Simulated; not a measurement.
```
! title: YbCuSb: unfolded bands
! method: DFT, LDA+U, plane-wave PAW, default files, scalar-relativistic
! program: unnamed code
! settings: cutoff 420 eV, 12×12×4 k-mesh, Fermi-Dirac occupations, smearing width 0.05 eV, collinear spin, photon energies (21.2, 100, 1486.7, 2984.3, 8047.8) eV, gaussian fwhm 0.15 eV, lorentzian fwhm at zero 0.2 eV, sample temperature 20 K, light linear, analyser angle 10 deg from the beam (unpolarised) or the polarisation (linear), emission gaussian fwhm 0.3 eV, DOS k mesh 12×12×6, DOS method tetrahedron, spectral half width 0.05 eV, supercell matrix ([1, 0, 0], [0, 1, 0], [0, 0, 2]), paw, PAW set soft 2, starting moments 1 1 0 0 0.6 0.6 μB
! cost: 1 run, 8.5 min in all on 4 threads of Intel Xeon Platinum 8259CL at 2.50GHz (Skylake/Cascade Lake), shared host (the runs of this entry)
! notes: The program’s warnings: filled band counts differ across k points, moment headroom below auto and open shell order search. Band theory can’t give the multiplets or the screened and unscreened peaks that open f shells show in photoemission, so the f part is a rough guide. Spin–orbit coupling is left out, which matters for the heavy atoms here.
! least gap of the main run, on its meshes and path: under 0.05 eV or none
! weight of the stored levels near the edges (6 eV each way at most) held by levels of under half a state: 7 %, in 4.6 levels a point
! strongest listed peak within 13 eV of the zero, at 1486.7 eV: 2.0 eV binding, mostly Yb 4f
! strongest listed peak within 13 eV of the zero, at 21.2 eV: 2.0 eV binding, mostly Yb 4f
! Yb 4f centre of the filled part: -2.04 eV (14.0 states an atom)
CELL_PARAMETERS angstrom
4.45409 0.00000 0.00000
-2.22704 3.85735 0.00000
0.00000 0.00000 7.98405
ATOMIC_POSITIONS crystal
Yb 0.00000 0.00000 0.50000
Yb 0.00000 0.00000 0.00000
Sb 0.33333 0.66667 0.25000
Sb 0.66667 0.33333 0.75000
Cu 0.66667 0.33333 0.25000
Cu 0.33333 0.66667 0.75000
```

[Logs are printed without paths, hosts, clocks, repeated set-up lines and the standing remarks that a program may print on its own settings, such as how far it seeks lower states.]

[Hosts, paths, dates, database ids (printed as entryN), source tags and the programs' standing remarks are cut or masked in the printed files.]

[Maps of the electrostatic potential energy from the program leave out the sawtooth potential of an applied field or a dipole correction, so their vacuum need not be flat; work functions include it.]
